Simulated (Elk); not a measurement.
# PbI2 (P-3m1): refractive index against wavelength

The refractive index of PbI2 (P-3m1) along x below the direct gap (2.28 eV on the mesh) is read from one computed spectrum, n = √(Re ε). x, y and z are the Cartesian axes of the input cell.

Cell: a, b, c = 4.555, 4.555, 6.977 Å (primitive vectors), 3 atoms.

Method: Elk 11.2.3 (patched build), PBE, independent particles, k-mesh 8×8×5, Lorentzian half width 0.2 eV.

Launch of the response step: `OMP_NUM_THREADS=4 elk`. The run took 41 s, its band step included, on 4 threads of Intel(R) Xeon(R) Platinum 8259CL CPU @ 2.50GHz (Skylake/Cascade Lake) (shared host).

| wavelength (nm) | photon energy E (eV) | n |
| --- | --- | --- |
| 3000 | 0.413 | 2.7004 |
| 2000 | 0.620 | 2.7139 |
| 1550 | 0.800 | 2.7306 |
| 1310 | 0.946 | 2.7478 |
| 1064 | 1.165 | ? |
| 850 | 1.459 | 2.8385 |

In the single-oscillator model n² − 1 = E₀E_d/(E₀² − E²), so 1/(n² − 1) = E₀/E_d − E²/(E₀E_d) is linear in E².

Working, on the rows shown:

| x = E² (eV²) | y = 1/(n² − 1) |
| --- | --- |
| 0.170801 | 0.158928 |
| 0.384302 | 0.157103 |
| 0.639837 | 0.15489 |
| 0.895757 | 0.152662 |
| 2.12762 | 0.141702 |

Means: x̄ = 0.84366, ȳ = 0.15306. Σ(x − x̄)(y − ȳ) = -0.02078, Σ(x − x̄)² = 2.357. Slope = -0.02078 / 2.357 = -0.008819; intercept = ȳ − slope · x̄ = 0.1605. Turned back into n, the line misses the rows shown by at most 0.00051.

Q: Predict the last column of the withheld row from the fit.

A: At x = 1.3578 the line gives y = 0.14852, that is 2.7808. The run gave 2.7801, so the interpolation is off by 0.00073, 0.5 % of the range in the table.

Refitted with all rows, the slope is -0.008804 and the intercept 0.1605. These give E₀ = √(intercept/−slope) = 4.27 eV and E_d = E₀/intercept = 26.6 eV; E₀ is 1.9 times the direct gap. The electronic limit at long wavelengths, without lattice vibrations, is n = √(1 + 1/intercept) = 2.689. Excitons are left out and so are local fields. The values come from a sum over the points of one k-mesh and carry its error, which grows as the direct gap shrinks. Spin-orbit coupling is left out.
